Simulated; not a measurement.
# LaB6 (Pm-3m): cost and accuracy of phonon frequencies, part 2 of 3

Aim: how much do the phonons of LaB6 (Pm-3m) hang on the functional and the potentials, and what does each cost?

DFT PBEsol, scalar-relativistic, plane waves, PAW; PAW set soft_1 (the session's first sound run).

So far. Step 3 (Tight relaxation): The largest force component left is 0.92 meV/Å and the pressure is -0.004 GPa, within the tolerances set. The cell now holds 10.06 Å³/atom.

## 4. Phonons at this level, cutoff 420 eV, spin none

Phonons at the base level, against which the other rungs are read.

The input, input.yaml:

```yaml
crystal:
  lattice:
    - [4.129469764, 0.0, 0.0]
    - [0.0, 4.129469764, 0.0]
    - [0.0, 0.0, 4.129469764]
  atoms:
    - { symbol: La, position: [0.0, 0.0, 0.0] }
    - { symbol: B, position: [0.1996567883, 0.5, 0.5] }
    - { symbol: B, position: [0.5, 0.1996567883, 0.5] }
    - { symbol: B, position: [0.8003432117, 0.5, 0.5] }
    - { symbol: B, position: [0.5, 0.8003432117, 0.5] }
    - { symbol: B, position: [0.5, 0.5, 0.1996567883] }
    - { symbol: B, position: [0.5, 0.5, 0.8003432117] }
kpoints:
  mp_grid: { grid: [8, 8, 8] }
hamiltonian:
  xc: pbesol
  pseudopotentials: { kind: paw, paw: { folder: soft_1 }, xc_functional: pbe }
scf:
  occupations: { method: methfessel_paxton, width: 0.2 }
output:
  eigenvalues: true
phonons:
  method: dfpt
```

Run with:

```bash
$ dft run input.yaml --threads 4 --pin off --max-ram 16384MiB --backend cpu --events-out ev --progress --plain --runs-dir out
```

Numbers of over 12 decimals in the logs are rounded to 6 here.

Output:

```text
zone centre: on kpoints.mp_grid the ground state, and the responses unless they are solved on pairs of k-points, stand on 125 of the mesh's 512 k-points, reduced under 4 symmetry operations, with k and −k counted as one. Each operation leaves every solved displacement unchanged or reverses it
[...]
Crystal: 7 atoms, lattice volume = 70.418 Å³
Basis set: ecut = 420 eV, 1357 PW (Γ), exchange–correlation on 60×60×60 points (8 copies of the dense FFT grid, shifted against one another)
Bands: 22, of which v1, the nominal top of the filled ones, is band 15 counted from 1 (14 counted from 0)
Symmetry: 48 space group operations
k-points: 125 of 512 (irreducible under 4 space group operations, time reversal used)
[...]
SCF iter   1: F=—  HF=-7083.640260 eV  |F-HF|=—  |Δ(HF+E_count)|=         —  Δρ=7.12e-2  dr2=7.07e0  ethr=3.10e-3  ⟨swp⟩=4.8  Hψ=12863  notcnv=0
[...]
SCF iter  10: F=-7081.442276 eV  HF=-7081.442276 eV  |F-HF|=5.46e-12  |Δ(HF+E_count)|=  1.36e-10  S|Δr|=    0.00e0  Δρ=7.70e-8  dr2=5.13e-12  ethr=1.00e-12  ⟨swp⟩=12.0  Hψ=19375  notcnv=0
SCF 1 converged in 10 iterations: F = -7081.442276 eV  dr2 = 5.13e-12
[...]
DFPT response loops at Γ: preconditioner auto → Kerker (q_TF=auto, 2.353 Å⁻¹) (partly filled bands, converged f_vac=0.000); β = 1.00, the filter's whole step (`scf.mixing.beta` (0.50) is not read by the response loops under this deck's `scf.mixing.preconditioner`; to damp them name `kerker` or `kerker_dos`, under which they read `scf.mixing.beta`, and type it under 1.00, their step now; both keys bind the ground state too); Broyden in place of MSR1
SCF converged after 10 iterations
[...]
Free energy (F): -7081.442276 eV
[...]
Internal energy: -7081.441510 eV  (E = F + TS)
E sigma→0 (E₀):  -7081.442084 eV
Entropy (-TS):   -0.000766 eV (-0.109 meV/atom)
Fermi energy:    12.125939 eV
[...]
--- Band table (eV; the first three rows and the last of 125) ---
  k-point 0: bands = [... 11 lower, 10.3435, 10.3435, 10.3435, 12.4066, 12.4066, 12.4066, 13.7413, 13.7413, ... 3 higher]
  k-point 1: bands = [... 11 lower, 9.9170, 9.9170, 10.3944, 11.7080, 12.8884, 12.8884, 13.7785, 14.0788, ... 3 higher]
  k-point 2: bands = [... 11 lower, 9.2898, 9.2898, 10.5256, 10.6991, 13.5109, 13.5109, 13.7979, 14.1584, ... 3 higher]
  k-point 124: bands = [... 11 lower, 9.8349, 9.8349, 9.8349, 13.6886, 13.9914, 13.9914, 13.9914, 14.0087, ... 3 higher]
--- Phonons (Γ-DFPT): 3 representative perturbations + reference, on 125 of 512 k-points (Σ response iterations 9) ---
  k mesh reduced under 4 symmetry operations, with k and −k counted as one. Each operation leaves every solved displacement unchanged or reverses it
  ASR residual: 2.738e-5 → 0.000e0 eV/Å²; symmetrization residual: 2.345e-7 eV/Å²
  ASR residual per site (eV/Å²): 2.74e-5 1.21e-5 1.21e-5 1.21e-5 1.21e-5 1.21e-5 1.21e-5
  Γ frequencies (cm⁻¹): 0.00 0.00 0.00 186.83 186.83 186.83 518.54 518.54 518.54 563.06 563.06 563.06 705.56 705.56 705.56 858.46 858.46 858.46 1138.11 1138.11 1285.80
  non-analytic LO–TO correction: not included (Born effective charges unavailable; polar crystals: no LO–TO splitting at Γ)
```

The job ended after 24 s (4 threads of Arm Neoverse V1, shared host; peak memory 1.1 GiB).

Reading the cycles: dr2 is the Hartree energy of the density residual (eV), the measure of convergence; HF is the Harris–Foulkes estimate of the energy, which meets the free energy F at convergence.

This step gave:

| Property | Result |
| --- | --- |
| sum-rule residual before enforcement | 2.74e-5 eV/Å² |
| point group | m-3m |
| highest optical mode at the zone centre (no LO-TO term) | 1286 cm⁻¹ |
| lowest optical zone-centre mode | 186.8 cm⁻¹ |

Patterns of degenerate modes are one choice out of their space. The modes at Γ (shares of kinetic energy by element, %):

| mode | frequency (cm⁻¹) | symmetry | La % | B % |
| --- | --- | --- | --- | --- |
| 1 | 0.0 | acoustic | 68 | 32 |
| 2 | 0.0 | acoustic | 68 | 32 |
| 3 | 0.0 | acoustic | 68 | 32 |
| 4 | 186.8 | T1u | 32 | 68 |
| 5 | 186.8 | T1u | 32 | 68 |
| 6 | 186.8 | T1u | 32 | 68 |
| 7 | 518.5 | T2u | 0 | 100 |
| 8 | 518.5 | T2u | 0 | 100 |
| 9 | 518.5 | T2u | 0 | 100 |
| 10 | 563.1 | T1g | 0 | 100 |
| 11 | 563.1 | T1g | 0 | 100 |
| 12 | 563.1 | T1g | 0 | 100 |
| 13 | 705.6 | T2g | 0 | 100 |
| 14 | 705.6 | T2g | 0 | 100 |
| 15 | 705.6 | T2g | 0 | 100 |
| 16 | 858.5 | T1u | 0 | 100 |
| 17 | 858.5 | T1u | 0 | 100 |
| 18 | 858.5 | T1u | 0 | 100 |
| 19 | 1138.1 | Eg | 0 | 100 |
| 20 | 1138.1 | Eg | 0 | 100 |
| 21 | 1285.8 | A1g | 0 | 100 |

Displacements in mode 6 (186.8 cm⁻¹), the largest set to 1:
```
La1  0.00  0.45  0.05
B2   0.00 -0.95 -0.11
B3   0.00 -1.00 -0.11
B4   0.00 -0.95 -0.11
B5   0.00 -1.00 -0.11
B6   0.00 -0.95 -0.11
B7   0.00 -0.95 -0.11
```

Displacements in mode 21 (1285.8 cm⁻¹), the largest set to 1:
```
La1  0.00  0.00  0.00
B2   1.00  0.00  0.00
B3   0.00  1.00  0.00
B4  -1.00  0.00  0.00
B5   0.00 -1.00  0.00
B6   0.00  0.00  1.00
B7   0.00  0.00 -1.00
```

Acoustic zeros apart, the lowest mode solved is real, 187 cm⁻¹.

## 5. Relaxation at the next level, cutoff 420 eV, spin none

LDA is the simplest rung. It overbinds, so a smaller cell is to be expected. The cell is relaxed at this level first, starting from the base cell; the level goes from PBEsol, PAW; PAW set soft_1 to LDA, PAW; PAW set soft_1.

This step: DFT LDA, scalar-relativistic, plane waves, PAW; PAW set soft_1.

Changes to input.yaml since step 4:

```diff
@@ -16,3 +16,3 @@
 hamiltonian:
-  xc: pbesol
+  xc: lda
   pseudopotentials: { kind: paw, paw: { folder: soft_1 }, xc_functional: pbe }
@@ -21,4 +21,9 @@
 output:
+  forces: true
+  stress: true
   eigenvalues: true
-phonons:
-  method: dfpt
+relax:
+  adjacent_minimum: "off"
+  f_tol: 0.001
+  max_steps: 60
+  cell: { stress_tol: 0.01 }
```

Output:

```text
[...]
Crystal: 7 atoms, lattice volume = 70.418 Å³
Basis set: ecut = 420 eV, 1357 PW (Γ)
Bands: 22, of which v1, the nominal top of the filled ones, is band 15 counted from 1 (14 counted from 0)
Symmetry: 48 space group operations
[...]
k-points: 35 of 512
[...]
cell:  # Å, volume = 68.8117 Å³
    - [4.097832, 0, 0]
    - [0, 4.097832, 0]
    - [0, 0, 4.097832]
  atoms:
    - { symbol: La, position: [0, 0, 0] }
    - { symbol: B, position: [0.199914, 0.5, 0.5] }
    - { symbol: B, position: [0.5, 0.199914, 0.5] }
    - { symbol: B, position: [0.800086, 0.5, 0.5] }
    - { symbol: B, position: [0.5, 0.800086, 0.5] }
    - { symbol: B, position: [0.5, 0.5, 0.199914] }
    - { symbol: B, position: [0.5, 0.5, 0.800086] }
[key lines of the parts left out:]
SCF converged after 5 iterations
Free energy (F): -6978.963252 eV
Fermi energy:    12.267862 eV
P = ⅓ Tr σ = -0.0007 GPa (-0.007 kbar)
```

The job ended after 8.7 s (4 threads; peak memory 0.4 GiB).

Step by step:

| step | energy less that of the first step (eV) | largest force component (eV/Å) | pressure (GPa) | volume (Å³) |
| --- | --- | --- | --- | --- |
| 1 | 0.0000 | 0.1516 | -4.29 | 70.42 |
| 2 | -0.0207 | 0.1656 | -1.27 | 69.25 |
| 3 | -0.0238 | 0.0573 | -0.02 | 68.82 |
| 4 | -0.0239 | 0.0069 | 0.02 | 68.81 |
| 5 | -0.0239 | 0.0000 | 0.00 | 68.82 |
| 6* | -0.0224 | 0.0005 | -0.03 | 68.82 |
| 7 | -0.0224 | 0.0000 | 0.00 | 68.81 |
| 8* | -0.0223 | 0.0000 | 0.00 | 68.81 |

Relaxation steps marked * repeat the geometry before them on a plane-wave basis chosen anew for their cell, so energy and pressure can jump there.

The run keeps the 48 symmetry operations that it works with, so distortions that break them were not tested.

| conventional cell, symmetrised | before | after | change |
| --- | --- | --- | --- |
| a (Å) | 4.129 | 4.098 | -0.8 % |
| b (Å) | 4.129 | 4.098 | -0.8 % |
| c (Å) | 4.129 | 4.098 | -0.8 % |
| volume (Å³/atom) | 10.06 | 9.83 | -2.3 % |

Final coordinates:

```cif
data_structure
_symmetry_space_group_name_H-M 'P 1'
_symmetry_Int_Tables_number 1
_cell_length_a 4.0978
_cell_length_b 4.0978
_cell_length_c 4.0978
_cell_angle_alpha 90.000
_cell_angle_beta 90.000
_cell_angle_gamma 90.000
_cell_volume 68.81
loop_
_atom_site_label
_atom_site_type_symbol
_atom_site_fract_x
_atom_site_fract_y
_atom_site_fract_z
_atom_site_occupancy
La1 La 0.00000 0.00000 0.00000 1
B2 B 0.19991 0.50000 0.50000 1
B3 B 0.50000 0.19991 0.50000 1
B4 B 0.80009 0.50000 0.50000 1
B5 B 0.50000 0.80009 0.50000 1
B6 B 0.50000 0.50000 0.19991 1
B7 B 0.50000 0.50000 0.80009 1
```

Numbers from this step:

```yaml
pressure: -6.78e-4 GPa
volume_per_atom: 9.830 Å³
```

The volume is 9.83 Å³/atom, -2.3 % against the base level.

The cell shrank by 2.3 % in volume.

## 6. Phonons at this level, cutoff 420 eV, spin none (run 2)

Phonons at this level's own cell.

input.yaml, the sections that differ from step 5:

```yaml
crystal:
  lattice:
    - [4.0978318986, 0.0, 0.0]
    - [0.0, 4.0978318986, 0.0]
    - [0.0, 0.0, 4.0978318986]
  atoms:
    - { symbol: La, position: [0.0, 0.0, 0.0] }
    - { symbol: B, position: [0.1999138613, 0.5, 0.5] }
    - { symbol: B, position: [0.5, 0.1999138613, 0.5] }
    - { symbol: B, position: [0.8000861387, 0.5, 0.5] }
    - { symbol: B, position: [0.5, 0.8000861387, 0.5] }
    - { symbol: B, position: [0.5, 0.5, 0.1999138613] }
    - { symbol: B, position: [0.5, 0.5, 0.8000861387] }
output:
  eigenvalues: true
phonons:
  method: dfpt
# kpoints, hamiltonian, scf: as in step 5
# relax: removed
```

Output:

```text
[...]
Crystal: 7 atoms, lattice volume = 68.812 Å³
Basis set: ecut = 420 eV, 1357 PW (Γ), exchange–correlation on 60×60×60 points (8 copies of the dense FFT grid, shifted against one another)
Bands: 22, of which v1, the nominal top of the filled ones, is band 15 counted from 1 (14 counted from 0)
Symmetry: 48 space group operations
k-points: 125 of 512 (irreducible under 4 space group operations, time reversal used)
[...]
k-point 2: bands = [... 11 lower, 9.3954, 9.3954, 10.6297, 10.8319, 13.6552, 13.6552, 13.9466, 14.3055, ... 3 higher]
  k-point 124: bands = [... 11 lower, 9.9344, 9.9344, 9.9344, 13.8230, 14.1292, 14.1292, 14.1292, 14.1454, ... 3 higher]
[...]
ASR residual: 5.091e-6 → 0.000e0 eV/Å²; symmetrization residual: 2.097e-7 eV/Å²
  ASR residual per site (eV/Å²): 5.09e-6 2.13e-6 2.13e-6 2.13e-6 2.13e-6 2.13e-6 2.13e-6
[...]
[key lines of the parts left out:]
SCF converged after 11 iterations
Free energy (F): -6978.963253 eV
Fermi energy:    12.267862 eV
```

It took 24 s on 4 threads; peak memory 1 GiB; 88 s of CPU time.

The highest optical mode at the zone centre (no LO-TO term) is 1304.2 cm⁻¹, +18.5 cm⁻¹ against the base run, at a volume -2.3 % from the base. Acoustic zeros apart, the lowest mode solved is real, 194 cm⁻¹.

## 7. Relaxation at the next level, cutoff 420 eV, spin none (run 2)

PBE is the common GGA; it tends to give cells a little large. The cell is relaxed at this level first, starting from the base cell; the level goes from PBEsol, PAW; PAW set soft_1 to PBE, PAW; PAW set soft_1.

This step: DFT PBE, scalar-relativistic, plane waves, PAW; PAW set soft_1.

The input, input.yaml:

```yaml
crystal:
  lattice:
    - [4.129469764, 0.0, 0.0]
    - [0.0, 4.129469764, 0.0]
    - [0.0, 0.0, 4.129469764]
  atoms:
    - { symbol: La, position: [0.0, 0.0, 0.0] }
    - { symbol: B, position: [0.1996567883, 0.5, 0.5] }
    - { symbol: B, position: [0.5, 0.1996567883, 0.5] }
    - { symbol: B, position: [0.8003432117, 0.5, 0.5] }
    - { symbol: B, position: [0.5, 0.8003432117, 0.5] }
    - { symbol: B, position: [0.5, 0.5, 0.1996567883] }
    - { symbol: B, position: [0.5, 0.5, 0.8003432117] }
kpoints:
  mp_grid: { grid: [8, 8, 8] }
hamiltonian:
  xc: pbe
  pseudopotentials: { kind: paw, paw: { folder: soft_1 } }
scf:
  occupations: { method: methfessel_paxton, width: 0.2 }
output:
  forces: true
  stress: true
  eigenvalues: true
  write_density: true
  write_potential: true
  elf: true
  volumetric_format: npy
relax:
  adjacent_minimum: "off"
  f_tol: 0.001
  max_steps: 60
  cell: { stress_tol: 0.01 }
```

Output:

```text
[...]
Crystal: 7 atoms, lattice volume = 70.418 Å³
Basis set: ecut = 420 eV, 1357 PW (Γ), exchange–correlation on 60×60×60 points (8 copies of the dense FFT grid, shifted against one another)
Bands: 22, of which v1, the nominal top of the filled ones, is band 15 counted from 1 (14 counted from 0)
Symmetry: 48 space group operations
[...]
k-points: 35 of 512
[...]
- [4.154415, 0, 0]
    - [0, 4.154415, 0]
    - [0, 0, 4.154415]
  atoms:
    - { symbol: La, position: [0, 0, 0] }
    - { symbol: B, position: [0.199819, 0.500000, 0.500000] }
    - { symbol: B, position: [0.500000, 0.199819, 0.500000] }
    - { symbol: B, position: [0.800181, 0.500000, 0.500000] }
    - { symbol: B, position: [0.500000, 0.800181, 0.500000] }
    - { symbol: B, position: [0.500000, 0.500000, 0.199819] }
    - { symbol: B, position: [0.500000, 0.500000, 0.800181] }
[key lines of the parts left out:]
SCF converged after 5 iterations
Free energy (F): -7189.729744 eV
Fermi energy:    12.022650 eV
P = ⅓ Tr σ = 0.0005 GPa (0.005 kbar)
```

It took 9.4 s on 4 threads; peak memory 0.42 GiB.

Relaxation path:

| step | energy less that of the first step (eV) | largest force component (eV/Å) | pressure (GPa) | volume (Å³) |
| --- | --- | --- | --- | --- |
| 1 | 0.0000 | 0.0225 | 3.26 | 70.42 |
| 2 | -0.0107 | 0.0744 | 0.86 | 71.37 |
| 3 | -0.0114 | 0.0379 | 0.08 | 71.67 |
| 4 | -0.0114 | 0.0102 | -0.01 | 71.70 |
| 5 | -0.0115 | 0.0002 | 0.00 | 71.69 |
| 6* | -0.0129 | 0.0007 | 0.03 | 71.69 |
| 7 | -0.0128 | 0.0000 | 0.00 | 71.70 |
| 8* | -0.0128 | 0.0000 | 0.00 | 71.70 |

Relaxation steps marked * repeat the geometry before them on a plane-wave basis chosen anew for their cell, so energy and pressure can jump there.

Forces are held to the 48 operations that the run works with; a distortion that breaks them can't arise in this run.

| conventional cell, symmetrised | before | after | change |
| --- | --- | --- | --- |
| a (Å) | 4.129 | 4.154 | +0.6 % |
| b (Å) | 4.129 | 4.154 | +0.6 % |
| c (Å) | 4.129 | 4.154 | +0.6 % |
| volume (Å³/atom) | 10.06 | 10.24 | +1.8 % |

The volume is 10.24 Å³/atom, +1.8 % against the base level.

## 8. Phonons at this level, cutoff 420 eV, spin none (run 3)

Phonons at this level's own cell.

input.yaml, the sections that differ from step 7:

```yaml
crystal:
  lattice:
    - [4.154415209, 0.0, 0.0]
    - [0.0, 4.154415209, 0.0]
    - [0.0, 0.0, 4.154415209]
  atoms:
    - { symbol: La, position: [0.0, 0.0, 0.0] }
    - { symbol: B, position: [0.1998185039, 0.5, 0.5] }
    - { symbol: B, position: [0.5, 0.1998185039, 0.5] }
    - { symbol: B, position: [0.8001814961, 0.5, 0.5] }
    - { symbol: B, position: [0.5, 0.8001814961, 0.5] }
    - { symbol: B, position: [0.5, 0.5, 0.1998185039] }
    - { symbol: B, position: [0.5, 0.5, 0.8001814961] }
output:
  eigenvalues: true
phonons:
  method: dfpt
# kpoints, hamiltonian, scf: as in step 7
# relax: removed
```

Output:

```text
[...]
Crystal: 7 atoms, lattice volume = 71.702 Å³
Basis set: ecut = 420 eV, 1365 PW (Γ), exchange–correlation on 60×60×60 points (8 copies of the dense FFT grid, shifted against one another)
Bands: 22, of which v1, the nominal top of the filled ones, is band 15 counted from 1 (14 counted from 0)
Symmetry: 48 space group operations
k-points: 125 of 512 (irreducible under 4 space group operations, time reversal used)
[...]
k-point 2: bands = [... 11 lower, 9.1850, 9.1850, 10.4026, 10.6339, 13.3347, 13.3347, 13.6151, 13.9465, ... 3 higher]
  k-point 124: bands = [... 11 lower, 9.6915, 9.6915, 9.6915, 13.5022, 13.7792, 13.7792, 13.7792, 13.7940, ... 3 higher]
[...]
ASR residual: 7.123e-6 → 0.000e0 eV/Å²; symmetrization residual: 7.962e-7 eV/Å²
  ASR residual per site (eV/Å²): 5.09e-6 7.12e-6 7.12e-6 7.12e-6 7.12e-6 7.12e-6 7.12e-6
[...]
[key lines of the parts left out:]
SCF converged after 11 iterations
Free energy (F): -7189.729744 eV
Fermi energy:    12.022650 eV
```

Elapsed: 24 s, on 4 threads; peak memory 1.1 GiB; 91 s of CPU time.

The highest optical mode at the zone centre (no LO-TO term) is 1251.0 cm⁻¹, -34.8 cm⁻¹ against the base run, at a volume +1.8 % from the base. Acoustic zeros apart, the lowest mode solved is real, 182 cm⁻¹.

## 9. Relaxation at the next level, cutoff 420 eV, spin none (run 3)

PBE is the common GGA; it tends to give cells a little large. A dispersion correction is added, which pulls weakly bound parts together and so changes the cell and the soft modes. The cell is relaxed at this level first, starting from the base cell; the level goes from PBEsol, PAW; PAW set soft_1 to PBE+D3(BJ), PAW; PAW set soft_1. More than one thing changes, so a shift can't be laid on one alone.

This step: DFT PBE+D3(BJ), scalar-relativistic, plane waves, PAW; PAW set soft_1.

The input, input.yaml:

```yaml
crystal:
  lattice:
    - [4.129469764, 0.0, 0.0]
    - [0.0, 4.129469764, 0.0]
    - [0.0, 0.0, 4.129469764]
  atoms:
    - { symbol: La, position: [0.0, 0.0, 0.0] }
    - { symbol: B, position: [0.1996567883, 0.5, 0.5] }
    - { symbol: B, position: [0.5, 0.1996567883, 0.5] }
    - { symbol: B, position: [0.8003432117, 0.5, 0.5] }
    - { symbol: B, position: [0.5, 0.8003432117, 0.5] }
    - { symbol: B, position: [0.5, 0.5, 0.1996567883] }
    - { symbol: B, position: [0.5, 0.5, 0.8003432117] }
kpoints:
  mp_grid: { grid: [8, 8, 8] }
hamiltonian:
  xc: pbe
  dispersion: d3bj
  pseudopotentials: { kind: paw, paw: { folder: soft_1 } }
scf:
  occupations: { method: methfessel_paxton, width: 0.2 }
output:
  forces: true
  stress: true
  eigenvalues: true
relax:
  adjacent_minimum: "off"
  f_tol: 0.001
  max_steps: 60
  cell: { stress_tol: 0.01 }
```

Output:

```text
[...]
Crystal: 7 atoms, lattice volume = 70.418 Å³
Basis set: ecut = 420 eV, 1357 PW (Γ), exchange–correlation on 60×60×60 points (8 copies of the dense FFT grid, shifted against one another)
Bands: 22, of which v1, the nominal top of the filled ones, is band 15 counted from 1 (14 counted from 0)
Symmetry: 48 space group operations
[...]
k-points: 35 of 512
[...]
cell:  # Å, volume = 70.0799 Å³
    - [4.122853, 0, 0]
    - [0, 4.122853, 0]
    - [0, 0, 4.122853]
  atoms:
    - { symbol: La, position: [0, 0, 0] }
    - { symbol: B, position: [0.199501, 0.5, 0.5] }
    - { symbol: B, position: [0.5, 0.199501, 0.5] }
    - { symbol: B, position: [0.800499, 0.5, 0.5] }
    - { symbol: B, position: [0.5, 0.800499, 0.5] }
    - { symbol: B, position: [0.5, 0.5, 0.199501] }
    - { symbol: B, position: [0.5, 0.5, 0.800499] }
[key lines of the parts left out:]
SCF converged after 5 iterations
Free energy (F): -7191.557799 eV
Fermi energy:    12.309302 eV
P = ⅓ Tr σ = -0.0073 GPa (-0.073 kbar)
```

Elapsed: 6.8 s, on 4 threads; peak memory 0.41 GiB.

Relaxation path:

| step | energy less that of the first step (eV) | largest force component (eV/Å) | pressure (GPa) | volume (Å³) |
| --- | --- | --- | --- | --- |
| 1 | 0.0000 | 0.0252 | -0.85 | 70.42 |
| 2 | -0.0012 | 0.0050 | -0.20 | 70.16 |
| 3 | -0.0013 | 0.0055 | -0.01 | 70.08 |
| 4 | -0.0013 | 0.0011 | 0.00 | 70.08 |
| 5 | -0.0013 | 0.0000 | 0.00 | 70.08 |
| 6* | -0.0009 | 0.0001 | -0.01 | 70.08 |

Relaxation steps marked * repeat the geometry before them on a plane-wave basis chosen anew for their cell, so energy and pressure can jump there.

Forces are held to the 48 operations that the run works with; a distortion that breaks them can't arise in this run.

| conventional cell, symmetrised | before | after | change |
| --- | --- | --- | --- |
| a (Å) | 4.129 | 4.123 | -0.2 % |
| b (Å) | 4.129 | 4.123 | -0.2 % |
| c (Å) | 4.129 | 4.123 | -0.2 % |
| volume (Å³/atom) | 10.06 | 10.01 | -0.5 % |

The volume is 10.01 Å³/atom, -0.5 % against the base level.

(Continued in part 3 of 3.)

[Logs are printed without paths, hosts, clocks, repeated set-up lines and the standing remarks that a program may print on its own settings, such as how far it seeks lower states.]

[Hosts, paths, dates, database ids (printed as entryN), source tags and the programs' standing remarks are cut or masked in the printed files.]
